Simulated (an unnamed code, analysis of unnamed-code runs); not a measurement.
# V_H (+1) in a 64-atom cell of AlH3 (R-3c)

Wanted: the geometry of V_H at charge +1 in AlH3 (R-3c), and the states that it brings. We take a cell of 64 host atoms with 1 H taken out.

Main program and level: unnamed code; plane-wave PAW DFT, r2SCAN; relaxation and single points of a defect supercell at fixed charge in a uniform background.

## (1) The starting structure

The cell holds 63 atoms: 16 Al and 47 H. Its edges and angles: a = 9.364 Å, b = 9.364 Å, c = 9.364 Å, α = 56.5°, β = 56.5°, γ = 56.5°. It derives from AlH3 (space group R-3c). Nearest the centre at fractional (0.375, 0.561, 0.689): Al57 at 1.71 Å, Al25 at 1.71 Å, H13 at 2.41 Å, H30 at 2.41 Å, H23 at 2.41 Å, H28 at 2.41 Å, H42 at 2.42 Å, H31 at 2.42 Å. The cell carries charge +1.

Known beforehand: the electronic dielectric constant, (4.62, 4.62, 4.82), and the static one, (11.29, 11.29, 13.67), computed on the host (DFPT, PBEsol, on the r2SCAN cell), and a cell off the functional's own equilibrium shifts the ionic part.

The cell's shortest repeat is 8.9 Å.

## (2) Relaxation, r2SCAN

Each atom starts 0.05 Å or so off its site in a random direction: a symmetric start keeps its symmetry, and would miss off-centre moves and Jahn–Teller distortions. Forces are taken at the zone centre alone. The cell holds 1 electron fewer than the neutral one, with a uniform background that keeps it neutral on the whole.

File qp1.relax_smeared/input.yaml:

```yaml
crystal:
  lattice:
    - [4.43282735, 2.5592941, 7.84086127]
    - [-4.43282735, 2.5592941, 7.84086127]
    - [0.0, -5.11858809, 7.8408613]
  atoms:
    - { symbol: Al, position: [0.25, 0.25, 0.25] }
    - { symbol: Al, position: [0.0, 0.0, 0.0] }
    - { symbol: H, position: [0.18866411, 0.375, 0.06133589] }
    - { symbol: H, position: [0.375, 0.06133589, 0.18866411] }
    - { symbol: H, position: [0.43866411, 0.31133589, 0.125] }
    - { symbol: H, position: [0.125, 0.43866411, 0.31133589] }
    - { symbol: H, position: [0.31133589, 0.125, 0.43866411] }
    - { symbol: H, position: [0.06133589, 0.18866411, 0.375] }
    - { symbol: Al, position: [0.25, 0.25, 0.75] }
    - { symbol: Al, position: [0.0, 0.0, 0.5] }
    - { symbol: H, position: [0.18866411, 0.375, 0.56133589] }
    - { symbol: H, position: [0.375, 0.06133589, 0.68866411] }
    - { symbol: H, position: [0.43866411, 0.31133589, 0.625] }
    - { symbol: H, position: [0.125, 0.43866411, 0.81133589] }
    - { symbol: H, position: [0.31133589, 0.125, 0.93866411] }
    - { symbol: H, position: [0.06133589, 0.18866411, 0.875] }
    - { symbol: Al, position: [0.25, 0.75, 0.25] }
    - { symbol: Al, position: [0.0, 0.5, 0.0] }
    - { symbol: H, position: [0.18866411, 0.875, 0.06133589] }
    - { symbol: H, position: [0.375, 0.56133589, 0.18866411] }
    - { symbol: H, position: [0.43866411, 0.81133589, 0.125] }
    - { symbol: H, position: [0.125, 0.93866411, 0.31133589] }
    - { symbol: H, position: [0.31133589, 0.625, 0.43866411] }
    - { symbol: H, position: [0.06133589, 0.68866411, 0.375] }
    - { symbol: Al, position: [0.25, 0.75, 0.75] }
    - { symbol: Al, position: [0.0, 0.5, 0.5] }
    - { symbol: H, position: [0.18866411, 0.875, 0.56133589] }
    - { symbol: H, position: [0.43866411, 0.81133589, 0.625] }
    - { symbol: H, position: [0.125, 0.93866411, 0.81133589] }
    - { symbol: H, position: [0.31133589, 0.625, 0.93866411] }
    - { symbol: H, position: [0.06133589, 0.68866411, 0.875] }
    - { symbol: Al, position: [0.75, 0.25, 0.25] }
    - { symbol: Al, position: [0.5, 0.0, 0.0] }
    - { symbol: H, position: [0.68866411, 0.375, 0.06133589] }
    - { symbol: H, position: [0.875, 0.06133589, 0.18866411] }
    - { symbol: H, position: [0.93866411, 0.31133589, 0.125] }
    - { symbol: H, position: [0.625, 0.43866411, 0.31133589] }
    - { symbol: H, position: [0.81133589, 0.125, 0.43866411] }
    - { symbol: H, position: [0.56133589, 0.18866411, 0.375] }
    - { symbol: Al, position: [0.75, 0.25, 0.75] }
    - { symbol: Al, position: [0.5, 0.0, 0.5] }
    - { symbol: H, position: [0.68866411, 0.375, 0.56133589] }
    - { symbol: H, position: [0.875, 0.06133589, 0.68866411] }
    - { symbol: H, position: [0.93866411, 0.31133589, 0.625] }
    - { symbol: H, position: [0.625, 0.43866411, 0.81133589] }
    - { symbol: H, position: [0.81133589, 0.125, 0.93866411] }
    - { symbol: H, position: [0.56133589, 0.18866411, 0.875] }
    - { symbol: Al, position: [0.75, 0.75, 0.25] }
    - { symbol: Al, position: [0.5, 0.5, 0.0] }
    - { symbol: H, position: [0.68866411, 0.875, 0.06133589] }
    - { symbol: H, position: [0.875, 0.56133589, 0.18866411] }
    - { symbol: H, position: [0.93866411, 0.81133589, 0.125] }
    - { symbol: H, position: [0.625, 0.93866411, 0.31133589] }
    - { symbol: H, position: [0.81133589, 0.625, 0.43866411] }
    - { symbol: H, position: [0.56133589, 0.68866411, 0.375] }
    - { symbol: Al, position: [0.75, 0.75, 0.75] }
    - { symbol: Al, position: [0.5, 0.5, 0.5] }
    - { symbol: H, position: [0.68866411, 0.875, 0.56133589] }
    - { symbol: H, position: [0.875, 0.56133589, 0.68866411] }
    - { symbol: H, position: [0.93866411, 0.81133589, 0.625] }
    - { symbol: H, position: [0.625, 0.93866411, 0.81133589] }
    - { symbol: H, position: [0.81133589, 0.625, 0.93866411] }
    - { symbol: H, position: [0.56133589, 0.68866411, 0.875] }
  host:
    repeats: [2, 2, 2]
    atoms:
      - { symbol: Al, position: [0.5, 0.5, 0.5] }
      - { symbol: Al, position: [0.0, 0.0, 0.0] }
      # ... 6 more atoms of the perfect host
total_charge: 1
basis:
  ecutwfc: 500
  xc_grid: 2
hamiltonian:
  xc: r2scan
kpoints:
  mp_grid: { grid: [1, 1, 1] }
scf:
  occupations: { method: fermi_dirac, width: 0.01 }
  max_iter: 60
output:
  forces: true
  charged_corrections:
    epsilon: [4.62, 4.62, 4.82]
    static_epsilon: [11.29, 11.29, 13.67]
    defect_position: [0.375, 0.561336, 0.688664]
relax:
  f_tol: 0.01
  max_steps: 80
  random_displacement: { amplitude: 0.05, seed: 8960 }
checkpoint:
  write: "../qp1.relax_smeared.run"
  compress: false
  write_wavefunctions: true
  write_every: 100000
```

Started as:

```console
dft run input.yaml --threads 4 --pin off --max-ram 7536MiB --backend cpu --events-out ev --progress --plain --runs-dir out
```

Numbers of over 12 decimals in the logs are rounded to 6 here.

Log:

```text
[... repeated set-up lines and file paths are left out, and long positions are rounded to six places ...]
Engine: dft, aarch64-unknown-linux-gnu
Pseudopotentials: kind: paw
Pseudopotential: Al, paw, valence charge 3, recommended cutoff 500 eV (meta_gga), Al.paw
Pseudopotential: H, paw, valence charge 1, recommended cutoff 500 eV (meta_gga), H.paw
Functional definition: r2SCAN
  parameter k0 = 0.174
  parameter k1 = 0.065
  parameter a1 = 4.9479
  exchange = r2scan_x(k0 = k0, k1 = k1, a1 = a1)
  correlation = r2scan_c
Crystal: 63 atoms, lattice volume = 533.723 Å³
Basis set: ecut = 500 eV, 13541 PW (Γ), exchange–correlation on 144×144×144 points (8 copies of the dense FFT grid, shifted against one another)
Bands: 110, of which v1, the nominal top of the filled ones, is band 47 counted from 1 (46 counted from 0)
Symmetry: 1 space group operations
k-points: 1
Non-local potential: Al, projectors of the file, l = 0: 2, l = 1: 2, l = 2: 1
Non-local potential: H, projectors of the file, l = 0: 2, l = 1: 1
PAW form: soft (Blöchl's): semilocal exchange-correlation on the pseudo side does not see the compensation charge
PAW frozen core: Al, regenerated for the run's functional (the file was generated under x = pbe(κ = 0.804, μ = 0.219515), c = pbe(β = 0.066725))
PAW one-centre angular grid: Al, 302 points (default); XC on 160 Gauss nodes
PAW one-centre angular grid: H, 302 points (default); XC on 160 Gauss nodes
Initial density: superposition of atomic densities (neutral atoms scaled as one to the charged cell's electrons: chi_scale 0, normalization atom), corrected by the library's trained network
Initial wavefunctions: pseudopotential atomic-orbital guess
Functional: x = r2scan, c = r2scan; τ floored in thin density (d = 2e-4 eV/Å³)
SCF iter   1: F=—  HF=-9399.684010 eV  |F-HF|=—  |Δ(HF+E_count)|=         —  Δρ=9.36e-3  dr2=1.12e0  dr2_τ=2.59e-1  ethr=1.77e-3  ⟨swp⟩=6.0  Hψ=550  notcnv=0  defer=38
preconditioner: auto → Resta (q_TF=auto, 2.043 Å⁻¹)  ε∞=2.7  [insulator: Δε(μ)=2.855 eV  Ē_g=12.023 eV  σ=0.010 eV  W_gap=1.00  n_scr=70 (ndim 8)  ℏωp=15.6 eV  f_vac=0.000  D(μ)=0.00/eV (n_scr^D=0)  ε∞_Penn≈2.7]
SCF iter   2: F=—  HF=-9399.759622 eV  |F-HF|=—  |Δ(HF+E_count)|=   7.56e-2  Δρ=5.95e-3  dr2=3.04e-1  dr2_τ=1.42e-3  ethr=1.19e-3  ⟨swp⟩=3.0  Hψ=182  notcnv=0  defer=55
SCF iter   3: F=—  HF=-9399.720811 eV  |F-HF|=—  |Δ(HF+E_count)|=   3.88e-2  Δρ=1.14e-3  dr2=5.83e-3  dr2_τ=2.04e-4  ethr=3.24e-4  ⟨swp⟩=2.0  Hψ=91  notcnv=0  defer=55
SCF iter   4: F=—  HF=-9399.723746 eV  |F-HF|=—  |Δ(HF+E_count)|=   2.94e-3  Δρ=4.25e-4  dr2=1.04e-3  dr2_τ=1.78e-5  ethr=6.20e-6  ⟨swp⟩=2.0  Hψ=109  notcnv=0  defer=55
SCF iter   5: F=—  HF=-9399.724556 eV  |F-HF|=—  |Δ(HF+E_count)|=   8.10e-4  Δρ=5.89e-5  dr2=3.04e-5  dr2_τ=5.71e-7  ethr=1.11e-6  ⟨swp⟩=2.0  Hψ=164  notcnv=0  defer=55
SCF iter   6: F=-9399.724566 eV  HF=-9399.724565 eV  |F-HF|=5.62e-7  |Δ(HF+E_count)|=   9.33e-6  Δρ=1.75e-5  dr2=1.68e-6  dr2_τ=2.18e-8  ethr=2.66e-9  ⟨swp⟩=5.0  Hψ=256  notcnv=0
SCF 1 converged in 6 iterations: F = -9399.724566 eV  dr2 = 1.68e-6
  greatest PAW one-centre occupation: 0.387 electrons in one spin orbital (limit 2), on the H atom at site 50 (counted from 0), in its partial waves of l = 0
relax step   1: F+E_penalty+E_count = -9399.72456601 eV  Δ(F+E_penalty+E_count) = +0.000e0 eV  max|allowed force component| = 1.599e0 eV/Å  Δτ_max = 0.0000 Å  (6 SCF iters, dr2 threshold 2.50e-6 eV, accepted)
[... the SCF cycles and remarks between the steps are left out from here to the last step ...]
relax step   2: F+E_penalty+E_count = -9401.09457762 eV  Δ(F+E_penalty+E_count) = -1.370e0 eV  max|allowed force component| = 5.192e-1 eV/Å  Δτ_max = 0.1947 Å  (5 SCF iters, dr2 threshold 1.00e-4 eV, accepted)
relax step   3: F+E_penalty+E_count = -9401.34459799 eV  Δ(F+E_penalty+E_count) = -2.500e-1 eV  max|allowed force component| = 1.850e-1 eV/Å  Δτ_max = 0.1480 Å  (5 SCF iters, dr2 threshold 1.68e-5 eV, accepted)
relax step   4: F+E_penalty+E_count = -9401.37445708 eV  Δ(F+E_penalty+E_count) = -2.986e-2 eV  max|allowed force component| = 5.923e-2 eV/Å  Δτ_max = 0.0360 Å  (5 SCF iters, dr2 threshold 3.61e-6 eV, accepted)
relax step   5: F+E_penalty+E_count = -9401.37611765 eV  Δ(F+E_penalty+E_count) = -1.661e-3 eV  max|allowed force component| = 4.505e-3 eV/Å  Δτ_max = 0.0148 Å  (5 SCF iters, dr2 threshold 3.60e-7 eV, accepted)
iter 1 solved again at ethr=9.13e-12 eV; its pass at ethr=3.10e-3 eV (dr2=8.58e-9 eV) is discarded
SCF iter   1: F=—  HF=-9401.376118 eV  |F-HF|=—  |Δ(HF+E_count)|=         —  Δρ=1.23e-6  dr2=8.59e-9  dr2_τ=2.18e-10  ethr=9.13e-12  ⟨swp⟩=1.0  Hψ=308  notcnv=0  defer=55
SCF iter   2: F=-9401.376118 eV  HF=-9401.376118 eV  |F-HF|=2.77e-9  |Δ(HF+E_count)|=   4.05e-9  Δρ=7.22e-7  dr2=3.10e-9  dr2_τ=5.12e-11  ethr=9.13e-12  ⟨swp⟩=2.0  Hψ=161  notcnv=0
SCF 6 converged in 2 iterations: F = -9401.376118 eV  dr2 = 3.10e-9
relax step   6: F+E_penalty+E_count = -9401.37611765 eV  Δ(F+E_penalty+E_count) = -9.622e-10 eV  max|allowed force component| = 4.506e-3 eV/Å  Δτ_max = 0.0000 Å  (2 SCF iters, accepted)
NSCF: frozen V_eff on 1 k-points
the band table was solved once a step of the walk had ended and its energy, with any forces and stress, was formed, with the checks that follow a solve (664 applications of the Hamiltonian). They found nothing against the state; [...]
iter 1 solved again at ethr=3.28e-12 eV; its pass at ethr=3.10e-3 eV (dr2=3.09e-9 eV) is discarded
SCF iter   1: F=—  HF=-9401.376118 eV  |F-HF|=—  |Δ(HF+E_count)|=         —  Δρ=7.21e-7  dr2=3.08e-9  dr2_τ=5.12e-11  ethr=3.28e-12  ⟨swp⟩=1.0  Hψ=308  notcnv=0
SCF iter   2: F=-9401.376118 eV  HF=-9401.376118 eV  |F-HF|=1.19e-9  |Δ(HF+E_count)|=   1.87e-9  Δρ=4.38e-7  dr2=1.23e-9  dr2_τ=1.84e-11  ethr=3.28e-12  ⟨swp⟩=2.0  Hψ=161  notcnv=0
SCF 7 converged in 2 iterations: F = -9401.376118 eV  dr2 = 1.23e-9
NSCF: frozen V_eff on 1 k-points
the band table was solved once a step of the walk had ended and its energy, with any forces and stress, was formed, with the checks that follow a solve (433 applications of the Hamiltonian). They found nothing against the state; [...]
SCF converged after 2 iterations
Free energy (F): -9401.376118 eV
Harris-Foulkes:  -9401.376118 eV  (|F-HF|=1.19e-9)
Internal energy: -9401.376118 eV  (E = F + TS)
E sigma→0 (E₀):  -9401.376118 eV
Fermi energy:    2.389891 eV
--- Per-component energies (eV) ---
  E_band       = -220.882021
  E_kinetic    = 1055.239292
  E_local      = -750.588212  (includes V_loc(G=0)·N_el)
  E_nonlocal   = 211.569432
  E_hartree    = 202.083742
  E_xc         = -1022.632051
  E_vxc        = -1099.531515  (∫ρ·V_xc dr)
  E_paw        = -7593.811172  (= ΣΔE_a)
  E_vpaw       = -86.659457  (= ΣTr[D̂ρ^β])
  E_aug_tail   = -0.022465  (compensation charges beyond the density's cutoff)
  E_vtau       = 44.943311  (kinetic-family band-sum trace: ∫τ·v_τ [+ j·A + Jᵃ·Aᵃ] dr)
  E_ewald      = -1502.252954
  E_core_change = -0.961729  (= ΣΔE_core)
  E_smearing   = -0.000000  (= −TS)
  E_closure    = -0.000000  (closes the sum)
  E_deformation_potential = 10.194546  (in the stress; not in F)
  Σ components = -9401.376118   (vs F -9401.376118, Δ=0.00e0)
--- Forces (eV/Å), atoms counted from 1 ---
  atom   1  Al    -0.00215796    -0.00098470    -0.00138216
  atom   2  Al     0.00068974     0.00053904     0.00101794
  [... 10 atoms left out ...]
  atom  13  H     -0.00052733    -0.00158986     0.00321257
  [... 9 atoms left out ...]
  atom  23  H      0.00096854     0.00202560    -0.00106608
  [... 1 atom left out ...]
  atom  25  Al    -0.00057027     0.00422327    -0.00254565
  [... 1 atom left out ...]
  atom  27  H      0.00136809     0.00033192    -0.00240558
  atom  28  H     -0.00137237     0.00011638     0.00079322
  [... 1 atom left out ...]
  atom  30  H      0.00191600    -0.00060282    -0.00228933
  atom  31  H     -0.00133487    -0.00082206    -0.00199800
  [... 10 atoms left out ...]
  atom  42  H      0.00214460     0.00160621     0.00139972
  [... 12 atoms left out ...]
  atom  55  H     -0.00118972    -0.00126539     0.00171711
  [... 1 atom left out ...]
  atom  57  Al    -0.00241366     0.00268901     0.00265850
  [... 6 atoms left out ...]
  max |Σ_I F_I| component: 1.90e-4 eV/Å
--- Charged-cell corrections in eV (Makov–Payne, q = +1.000 e, ε = [11.290, 11.290, 13.670]) ---
  F (periodic)     = -9401.376118  (uncorrected; the corrections below are reported, never added to it)
  E_corr1          = +0.213037  (monopole, q²α_M/2ε̄L, of the cell on which ε is isotropic)
  F Makov-Payne    = -9401.163080  (F + E_corr1; no measured alignment; for a localised charge, not one spread in a band: unchecked)
  no potential alignment in this run, which stands beside a crystal: run the host's input off dft write-host-input, and read the two finished runs by dft place-levels (neither reads a slab, a wire or a sheet, whose cell leaves a vacuum)
--- Band table (eV) ---
  k-point 0: bands = ["-7.9956", "-6.0175", "-5.7898", "-5.6509", [... 102 left out ...] "12.6724", "12.7610", "13.1374", "13.3170"]
--- Relaxed structure (6 steps of the walk, 6 accepted, 0 SCFs on fresh bases) ---
  F+E_penalty+E_count = -9401.37611765 eV   max|allowed force component| = 4.506e-3 eV/Å
  atoms:
    - { symbol: Al, position: [0.250408, 0.248417, 0.250531] }
    - { symbol: Al, position: [-0.007270, 0.005476, 0.007975] }
    [... 10 atoms left out ...]
    - { symbol: H, position: [0.437369, 0.320296, 0.628452] }
    [... 9 atoms left out ...]
    - { symbol: H, position: [0.315138, 0.620336, 0.440786] }
    [... 1 atom left out ...]
    - { symbol: Al, position: [0.225990, 0.785560, 0.761005] }
    [... 1 atom left out ...]
    - { symbol: H, position: [0.193078, 0.863320, 0.565876] }
    - { symbol: H, position: [0.434685, 0.808659, 0.629045] }
    [... 1 atom left out ...]
    - { symbol: H, position: [0.312598, 0.620808, 0.928949] }
    - { symbol: H, position: [0.064668, 0.690138, 0.870591] }
    [... 10 atoms left out ...]
    - { symbol: H, position: [0.685001, 0.378904, 0.559412] }
    [... 12 atoms left out ...]
    - { symbol: H, position: [0.556808, 0.683506, 0.386045] }
    [... 1 atom left out ...]
    - { symbol: Al, position: [0.523834, 0.488387, 0.463833] }
    [... 6 atoms left out ...]
```

Wall time 20 s (4 threads of Arm Neoverse V2, shared host); peak memory 0.78 GiB.

The steps of the relaxation:

| step | energy less that of the first step (eV) | largest force component (eV/Å) |
| --- | --- | --- |
| 1 | 0.0000 | 1.5992 |
| 2 | -1.3700 | 0.5192 |
| 3 | -1.6200 | 0.1850 |
| 4 | -1.6499 | 0.0592 |
| 5 | -1.6516 | 0.0045 |
| 6 | -1.6516 | 0.0045 |

The atoms that moved most (Å, from the sites as typed, ahead of the random displacement, the mean shift of all atoms taken out):

| atom | dx | dy | dz | length |
| --- | --- | --- | --- | --- |
| Al25 | -0.264 | -0.029 | 0.182 | 0.322 |
| Al57 | 0.157 | 0.214 | -0.182 | 0.322 |
| H29 | -0.205 | 0.101 | 0.110 | 0.254 |
| H37 | 0.015 | 0.228 | -0.110 | 0.253 |
| H35 | 0.077 | -0.133 | 0.000 | 0.154 |
| H30 | 0.024 | 0.040 | -0.094 | 0.105 |
| H13 | -0.046 | 0.000 | 0.092 | 0.103 |
| Al32 | 0.070 | 0.026 | -0.054 | 0.092 |

The largest force component ends at 0.0045 eV/Å, within the tolerance of 0.01 eV/Å. The energy fell by 1.65 eV, counted from the randomly displaced start.

Neighbours of the ideal centre at the end:

| atom | distance (Å) |
| --- | --- |
| Al25 | 2.027 |
| Al57 | 2.035 |
| H30 | 2.299 |
| H13 | 2.311 |
| H27 | 2.340 |
| H55 | 2.342 |
| H28 | 2.376 |
| H23 | 2.384 |
| H31 | 2.395 |
| H42 | 2.396 |

(Part 1 of 2 ends here.)

[Logs are printed without paths, hosts, clocks, repeated set-up lines and the standing remarks that a program may print on its own settings, such as how far it seeks lower states.]

[Hosts, paths, dates, database ids (printed as entryN), source tags and the programs' standing remarks are cut or masked in the printed files.]

[A defect's name tells the site on which it was built; relaxed atoms can leave that site.]

[For some hosts the program warned that the k-mesh of the response run may be too coarse for force constants and the static dielectric constant; such warnings are not shown here.]
